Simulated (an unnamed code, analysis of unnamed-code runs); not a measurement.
## AlN (P6_3mc):Al_N, thermodynamic levels from a 72-atom cell

Wanted: the transition levels of a antisite in AlN (P6_3mc), from a cell of 72 host atoms with 1 N taken out and 1 Al put in.

Calculated with the unnamed code; place-levels on PBE runs: charge-transition levels and formation energies with image-charge correction and potential alignment at the atomic sites; PAW set soft_1.

**1. The starting structure**

The cell holds 72 atoms: 37 Al and 35 N. Cell: a = 9.389 Å, b = 9.389 Å, c = 10.035 Å, α = 90.0°, β = 90.0°, γ = 120.0°. It derives from AlN (space group P6_3mc). Nearest the centre at fractional (0.556, 0.444, 0.440): Al35 at 0.00 Å, Al26 at 1.90 Å, Al58 at 1.90 Å, Al34 at 1.90 Å, Al33 at 1.91 Å, N28 at 3.09 Å, N32 at 3.09 Å, N60 at 3.09 Å.

Structure file:

```xyz
72
Lattice="9.3893 0.0000 0.0000 -4.6946 8.1313 0.0000 0.0000 0.0000 10.0348" Properties=species:S:1:pos:R:3 pbc="T T T"
Al    1.5649    0.9035    2.5049
Al    0.0000    1.8070    5.0136
N     1.5649    0.9035    4.4192
N     0.0000    1.8070    1.9104
Al    1.5649    0.9035    7.5223
Al    0.0000    1.8070   10.0310
N     1.5649    0.9035    9.4366
N     0.0000    1.8070    6.9279
Al    0.0000    3.6139    2.5049
Al   -1.5649    4.5174    5.0136
N     0.0000    3.6139    4.4192
N    -1.5649    4.5174    1.9104
Al    0.0000    3.6139    7.5223
Al   -1.5649    4.5174   10.0310
N     0.0000    3.6139    9.4366
N    -1.5649    4.5174    6.9279
Al   -1.5649    6.3244    2.5049
Al   -3.1298    7.2279    5.0136
N    -1.5649    6.3244    4.4192
N    -3.1298    7.2279    1.9104
Al   -1.5649    6.3244    7.5223
Al   -3.1298    7.2279   10.0310
N    -1.5649    6.3244    9.4366
N    -3.1298    7.2279    6.9279
Al    4.6946    0.9035    2.5049
Al    3.1298    1.8070    5.0136
N     4.6946    0.9035    4.4192
N     3.1298    1.8070    1.9104
Al    4.6946    0.9035    7.5223
Al    3.1298    1.8070   10.0310
N     4.6946    0.9035    9.4366
N     3.1298    1.8070    6.9279
Al    3.1298    3.6139    2.5049
Al    1.5649    4.5174    5.0136
Al    3.1298    3.6139    4.4192
N     1.5649    4.5174    1.9104
Al    3.1298    3.6139    7.5223
Al    1.5649    4.5174   10.0310
N     3.1298    3.6139    9.4366
N     1.5649    4.5174    6.9279
Al    1.5649    6.3244    2.5049
Al    0.0000    7.2279    5.0136
N     1.5649    6.3244    4.4192
N     0.0000    7.2279    1.9104
Al    1.5649    6.3244    7.5223
Al    0.0000    7.2279   10.0310
N     1.5649    6.3244    9.4366
N     0.0000    7.2279    6.9279
Al    7.8244    0.9035    2.5049
Al    6.2595    1.8070    5.0136
N     7.8244    0.9035    4.4192
N     6.2595    1.8070    1.9104
Al    7.8244    0.9035    7.5223
Al    6.2595    1.8070   10.0310
N     7.8244    0.9035    9.4366
N     6.2595    1.8070    6.9279
Al    6.2595    3.6139    2.5049
Al    4.6946    4.5174    5.0136
N     6.2595    3.6139    4.4192
N     4.6946    4.5174    1.9104
Al    6.2595    3.6139    7.5223
Al    4.6946    4.5174   10.0310
N     6.2595    3.6139    9.4366
N     4.6946    4.5174    6.9279
Al    4.6946    6.3244    2.5049
Al    3.1298    7.2279    5.0136
N     4.6946    6.3244    4.4192
N     3.1298    7.2279    1.9104
Al    4.6946    6.3244    7.5223
Al    3.1298    7.2279   10.0310
N     4.6946    6.3244    9.4366
N     3.1298    7.2279    6.9279
```

The host's dielectric constants go in as inputs: (4.49, 4.49, 4.72) for the electrons alone, (8.15, 8.15, 9.65) with the ions, computed on the host (DFPT, PBEsol, on the r2SCAN cell), and a cell off the functional's own equilibrium shifts the ionic part.

The cell's shortest repeat is 9.4 Å.

**2. Charge states**

Levels follow from differences of total energies between charge states, each relaxed by itself.

Random displacements of about 0.05 Å break the site symmetry at the start, so that the relaxation can reach a distorted minimum if there is one. Forces are taken at the zone centre alone. The cell holds 1 electron more than the neutral one, with a uniform background that keeps it neutral on the whole. The electron count is odd, so at least one spin is unpaired; this run locks the moment at 1 μB.

The sampling was tested on the host first: at the k-points planned (1x1x1 Gamma-centred) its energy lies 0.046 eV an atom from the dense-mesh value, so the final energies take a denser sampling.

One state's input; the others differ in charge, spin, start and seed, and in occupations where the table says so.

qm1_M1.relax_smeared/input.yaml reads:

```yaml
crystal:
  lattice:
    - [3.12975696, 3.0e-08, 0.0]
    - [-1.5648785, 2.71044902, 0.0]
    - [0.0, 0.0, 5.0174033]
  atoms:
    - { symbol: Al, position: [0.66666667, 0.33333333, 0.49923537] }
    - { symbol: Al, position: [0.33333333, 0.66666667, 0.99923537] }
    - { symbol: "N", position: [0.66666667, 0.33333333, 0.88076463] }
    - { symbol: "N", position: [0.33333333, 0.66666667, 0.38076463] }
  supercell: [3, 3, 2]
  defects: [{ substitution: { at: 34, symbol: Al } }]
total_charge: -1
basis:
  ecutwfc: 420
  xc_grid: 2
hamiltonian:
  xc: pbe
  pseudopotentials: { kind: paw, paw: { folder: soft_1 } }
kpoints:
  mp_grid: { grid: [1, 1, 1] }
magnetization:
  spin_polarized: true
  initial_magnetization: 1
  spin_locking: { lock_magnetization: hard }
scf:
  occupations: { method: fermi_dirac, width: 0.01 }
  max_iter: 60
output:
  forces: true
  charged_corrections: { epsilon: [4.49, 4.49, 4.72], static_epsilon: [8.15, 8.15, 9.65] }
relax:
  f_tol: 0.01
  max_steps: 80
  random_displacement: { amplitude: 0.05, seed: 268 }
checkpoint:
  write: "../qm1_M1.relax_smeared.run"
  compress: false
  write_wavefunctions: true
  write_every: 100000
```

Launch:

```
$ dft run input.yaml --threads 4 --pin off --max-ram 7536MiB --backend cpu --events-out ev --progress --plain --runs-dir out
```

Defect states can disperse in a cell of this size, so the energy is taken again at a 2×2×2 shifted mesh, on the relaxed structure.

The run of this state that the levels use, under PBE:

qm1_M1.point/input.yaml reads:

```yaml
crystal:
  checkpoint: "../qm1_M1.relax_smeared.run"
  host: checkpoint
total_charge: -1
basis:
  ecutwfc: 420
  xc_grid: 2
hamiltonian:
  xc: pbe
  pseudopotentials: { kind: paw, paw: { folder: soft_1 } }
kpoints:
  mp_grid: { grid: [2, 2, 2], shift: [0.5, 0.5, 0.5] }
magnetization:
  spin_polarized: true
  initial_magnetization: 1
  spin_locking: { lock_magnetization: hard }
scf:
  occupations: { method: fermi_dirac, width: 0.01 }
  max_iter: 60
output:
  forces: true
  eigenvalues: true
  charged_corrections:
    epsilon: [4.49, 4.49, 4.72]
    static_epsilon: [8.15, 8.15, 9.65]
    defect_position: [0.555556, 0.444444, 0.440382]
  eigenstates: { localisation: true }
  populations: true
  efg: {}
checkpoint:
  read: "../qm1_M1.relax_smeared.run"
  write: "../qm1_M1.point.run"
  compress: false
  write_wavefunctions: false
  write_every: 100000
```

Relaxations under PBE at the zone centre alone; times on 4 threads of Arm Neoverse V1, shared host:

```tsv
charge	moment (μB)	occupations	outcome	steps	largest displacement against the far atoms (Å)	time
−1	1	fermi-dirac	converged	14	0.57	1.9 min
0	0	fermi-dirac	converged	19	0.72	68 s
0	2	fermi-dirac	converged	9	0.68	75 s
```

Single points under PBE at a 2×2×2 shifted mesh; times on 4 threads of Arm Neoverse V1, shared host:

```tsv
charge	moment (μB)	occupations	outcome	time
−1	1	fermi-dirac	converged	2 min
0	0	fermi-dirac	converged	50 s
0	2	fermi-dirac	converged	87 s
```

Distances (Å) from Al35 to the nearest atoms after relaxation with PBE:

```tsv
charge	moment (μB)	1.	2.	3.	4.	5.	6.
−1	1	Al 2.24	Al 2.27	Al 2.27	Al 2.30	Al 3.06	N 3.15
0	0	Al 2.27	Al 2.31	Al 2.33	Al 2.38	N 2.93	N 3.00
0	2	Al 2.31	Al 2.32	Al 2.32	Al 2.32	N 3.08	N 3.08
```

**3. Levels against the band edges, PBE**

A charged cell interacts with its images and the background, and its potential has another zero than the host's. place-levels removes the first by a point-charge model, screened by the static dielectric constant since the ions have relaxed around the charge, and the second by comparing potentials at atoms far from the defect.

The host is a run of the defect-free crystal in the same cutoffs, grids and k-points, so that basis and sampling errors cancel in part in the differences. Its band edges come from a run of the primitive cell that searches the zone for them. The host is run in a cell of 36 atoms on a matching mesh. Chemical potentials are energies per atom of N (N2 molecule) and Al (fcc), run with the same functional and cutoff.

levels.point.yaml reads:

```yaml
host:
  run: host.point.run
  levels_from: { run: edges.point.run }
states: [qm1_M1.point.run, q0.point.run, q0_M2.point.run]
geometry_from:
  qm1_M1.point.run: qm1_M1.relax_smeared.run
  q0.point.run: q0.relax_smeared.run
  q0_M2.point.run: q0_M2.relax_smeared.run
  host.point.run: host.relax.run
chemical_potentials:
  "N":
    energy: -384.01636
    dataset: "<sha256 of the dataset>"
  Al:
    energy: -537.508808
    dataset: <sha256 of the dataset>
epsilon: [4.49, 4.49, 4.72]
static_epsilon: [8.15, 8.15, 9.65]
vertical:
  - { from: qm1_M1.point.run, to: qm1_M1.point_neutral.run }
```

Launch:

```
$ dft place-levels levels.point.yaml -- --threads 4 --pin off --max-ram 7536MiB
```

Numbers of over 12 decimals in the logs are rounded to 6 here.

The program printed:

```text
[... repeated set-up lines and file paths are left out, and long positions are rounded to six places ...]
(0/-1) 3.171 eV above the valence edge, 0.850 eV under the conduction edge
formation energy of charge 0: +11.229 eV with the Fermi level at the valence edge
formation energy of charge -1: +14.400 eV with the Fermi level at the valence edge
vertical -1 to 0: no energy, since no alignment is typed
  the change from vertical[0].from (qm1_M1.point.run) to vertical[0].to (qm1_M1.point_neutral.run): by its potential at epsilon [4.49, 4.49, 4.72] it stands at 0.547 0.458 0.459, with an rms radius of about 2.1 Å (1.4 1.4 0.7 Å across the planes of the cell's [...]
  edges by pbe of host.levels_from (edges.point.run), its mesh sampled to repeats of 30.10 Å (the valence edge +0.198 eV and the conduction edge -0.666 eV from those of the host's own run), gap 4.021 eV; the host is sampled to repeats of 18.78 Å
  the defect's cells are sampled to repeats of 18.78 Å, like sampling
  charge 0: +0.000 eV for its dipole among its images, +0.067 omitted
  charge -1: -33405.4826 eV with its correction of +0.126 eV, at epsilon [8.15, 8.15, 9.65], aligned at sites: +0.1345 eV, mean over 33 atomic sites at or beyond 4.69 Å from the host's site at [0.5556, 0.4444, 0.4407] by the defect at [0.5556, 0.4444, [...]
  charge 0: states[1] (q0.point.run) stands 0.374 eV higher, with a moment of 0.00 μB against 2.00
  states[1] (q0.point.run): levels filled in part (TS 0.002 eV): its energy is of no whole electron's
  of states[2] (q0_M2.point.run): the far atoms show a dipole or second moment of the defect's charge, for which the correction takes or leaves out 0.067 eV: further moments aren't read, and the relaxed atoms' own pattern can pass for one, so compare a larger [...]
  of states[0] (qm1_M1.point.run): it parts from the run at its places by a charge that spreads by about 1.4 Å along one vector (1.4 Å or more is wide), by its potential at epsilon [4.49, 4.49, 4.72], taken for that of held ions (one typed too small widens [...]
  of states[1] (q0.point.run): the far atoms show a dipole or second moment of the defect's charge, for which the correction takes or leaves out 0.095 eV: further moments aren't read, and the relaxed atoms' own pattern can pass for one, so compare a larger [...]
  of vertical[0].from (qm1_M1.point.run): its displacements don't fall off away from the defect: farther atoms stand 0.048 Å off the host's places. [...]
  vertical[0].to (qm1_M1.point_neutral.run): levels filled in part (TS 0.008 eV): its energy is of no whole electron's
  of vertical[0].to (qm1_M1.point_neutral.run): its displacements don't fall off away from the defect: farther atoms stand 0.048 Å off the host's places. [...]
```

Run time: 0.35 s. Hardware: 4 threads of Arm Neoverse V1, shared host.

Levels between the charges placed, in eV above the valence top:

```tsv
	gap (eV)	(0/−1)
PBE	4.02	3.17
```

Corrections by state:

```tsv
charge	moment (μB)	image terms and alignment (eV)	band filling (eV)	ε used	over the lowest of its charge, as the program ranks them, band filling apart (eV)
0	2.0	0.000	-	-	0.000
−1	1.0	0.126	-	principal values (8.15, 8.15, 9.65)	0.000
0	0.0	0.000	-	-	0.374
```

The charged structures listed were also run neutral, and place-levels reads from each pair, by the potential or the spins, how wide the charge is by which they differ; that can be the carrier of either run.

```tsv
charge	rms radius (Å)	spread where it is widest against the cell (Å)	wide from (Å)	reading
−1	2.1	1.43	1.41	wide
```

The neutral runs of these pairs need not share the spin of the lowest neutral state, and very wide values only mean spread over the cell.

From the program's caveats on the states, each cut to its opening words:

- charge 0 (2 μB): the far atoms show a dipole or second moment of the defect's charge, for which the correction takes or leaves out 0.067 eV: further moments aren't read, and [...]
- charge 0 (2 μB): its displacements don't fall off away from the defect: farther atoms stand 0.049 Å off the host's places
- charge −1 (1 μB): it parts from the run at its places by a charge that spreads by about 1.4 Å along one vector (1.4 Å or more is wide), by its potential at epsilon [4.49, 4.49, [...]
- charge −1 (1 μB): its sublattices stand up to 0.0111 Å off the host's, which by the two runs' forces adds about -0.02 eV to its energy against the host's, and moves the band [...]
- charge −1 (1 μB): its displacements don't fall off away from the defect: farther atoms stand 0.048 Å off the host's places
- charge 0: the far atoms show a dipole or second moment of the defect's charge, for which the correction takes or leaves out 0.095 eV: further moments aren't read, and [...]
- charge 0: its displacements don't fall off away from the defect: farther atoms stand 0.052 Å off the host's places

The host's formation energy from the elements is -1.367 eV per atom; it sets how far the chemical potentials can move.

Limit set by the element alone; other compounds of these elements are not counted. Chemical potentials from the elements' reference states: Al 0.00 eV, N -2.73 eV. Formation energies (Al-rich), with the Fermi level at the valence top and at the conduction bottom (gap 4.02 eV):

```tsv
charge	at valence top (eV)	at conduction bottom (eV)	correction included (eV)
0	8.49	8.49	0.00
−1	11.67	7.64	0.13
```

| Fermi level (eV) | lowest formation energy (eV) |
| --- | --- |
| 0.00 | 8.49 |
| 0.37 | 8.49 |
| 0.73 | 8.49 |
| 1.10 | 8.49 |
| 1.46 | 8.49 |
| 1.83 | 8.49 |
| 2.19 | 8.49 |
| 2.56 | 8.49 |
| 2.93 | 8.49 |
| 3.29 | 8.37 |
| 3.66 | 8.01 |
| 4.02 | 7.64 |

Limit set by the element alone; other compounds of these elements are not counted. Chemical potentials from the elements' reference states: N 0.00 eV, Al -2.73 eV. Formation energies (N-rich), with the Fermi level at the valence top and at the conduction bottom (gap 4.02 eV):

```tsv
charge	at valence top (eV)	at conduction bottom (eV)	correction included (eV)
0	13.96	13.96	0.00
−1	17.13	13.11	0.13
```

```csv
Fermi level (eV),lowest formation energy (eV)
0.00,13.96
0.37,13.96
0.73,13.96
1.10,13.96
1.46,13.96
1.83,13.96
2.19,13.96
2.56,13.96
2.93,13.96
3.29,13.84
3.66,13.48
4.02,13.11
```

**4. The same at the relaxations' own k-points**

The relaxations' own energies give the levels at their sampling, for comparison.

levels.relax_mesh.yaml reads:

```yaml
host:
  run: host.relax.run
  levels_from: { run: edges.relax.run }
states: [qm1_M1.relax_smeared.run, q0.relax_smeared.run, q0_M2.relax_smeared.run]
chemical_potentials:
  "N":
    energy: -384.01636
    dataset: "<sha256 of the dataset>"
  Al:
    energy: -537.508808
    dataset: <sha256 of the dataset>
```

Launch:

```
$ dft place-levels levels.relax_mesh.yaml -- --threads 4 --pin off --max-ram 7536MiB
```

The program printed:

```text
(0/-1) 3.500 eV above the valence edge, 0.522 eV under the conduction edge
formation energy of charge 0: +11.012 eV with the Fermi level at the valence edge
formation energy of charge -1: +14.511 eV with the Fermi level at the valence edge
  edges by pbe of host.levels_from (edges.relax.run), its mesh sampled to repeats of 30.10 Å (the valence edge -0.055 eV and the conduction edge -0.037 eV from those of the host's own run), gap 4.021 eV; the host is sampled to repeats of 9.39 Å
[... the lines on each state left out ...]
```

It took 0.16 s on 4 threads.

Levels between neighbouring charges, in eV above the valence top:

```tsv
	gap (eV)	(0/−1)
the zone centre alone	4.02	3.50
a 2×2×2 shifted mesh	4.02	3.17
```

Going from the zone centre alone to a 2×2×2 shifted mesh moves the levels that carry no band-filling term by up to 0.33 eV and formation energies against the elements by up to 0.22 eV.

**5. Results**

| Item | Value |
| --- | --- |
| gap of the host | 4.02 eV (PBE) |
| level (0/minus 1) | 3.17 eV above the valence top |
| lowest of the charges placed, just above the valence top (0.02 eV) | 0 |
| lowest of the charges placed, just below the conduction bottom (0.02 eV) | −1 |
| lowest formation energy at mid-gap of the charges run, Al-rich | 8.49 eV |
| lowest formation energy at mid-gap of the charges run, N-rich | 13.96 eV |

**Reading.** Of the charges placed (−1 and 0), the lowest changes at 3.17 eV (0/−1) above the valence top, in a gap of 4.02 eV. Charges above 0 and below −1 were not placed, so these runs say nothing of levels that involve them. States placed: 0 at 2 μB and 0 μB; −1 at 1 μB. Other spin states or structures, where not listed, weren't placed. Going from the zone centre alone to a 2×2×2 shifted mesh moves the levels that carry no band-filling term by up to 0.33 eV and formation energies against the elements by up to 0.22 eV. Limits: PBE makes the gap too small and tends to spread out bound carriers; where a gas molecule sets a chemical potential or the host's formation energy, its binding is uncorrected; force components of up to 0.23 eV/Å remain in a run at the final settings.

[Logs are printed without paths, hosts, clocks, repeated set-up lines and the standing remarks that a program may print on its own settings, such as how far it seeks lower states.]

[Hosts, paths, dates, database ids (printed as entryN), source tags and the programs' standing remarks are cut or masked in the printed files.]

[Where a table of states has a column of steps, it counts the stored structures, which are thinned; the runs took as many ionic steps or more.]

[A defect's name tells the site on which it was built; relaxed atoms can leave that site.]

[For some hosts the program warned that the k-mesh of the response run may be too coarse for force constants and the static dielectric constant; such warnings are not shown here.]
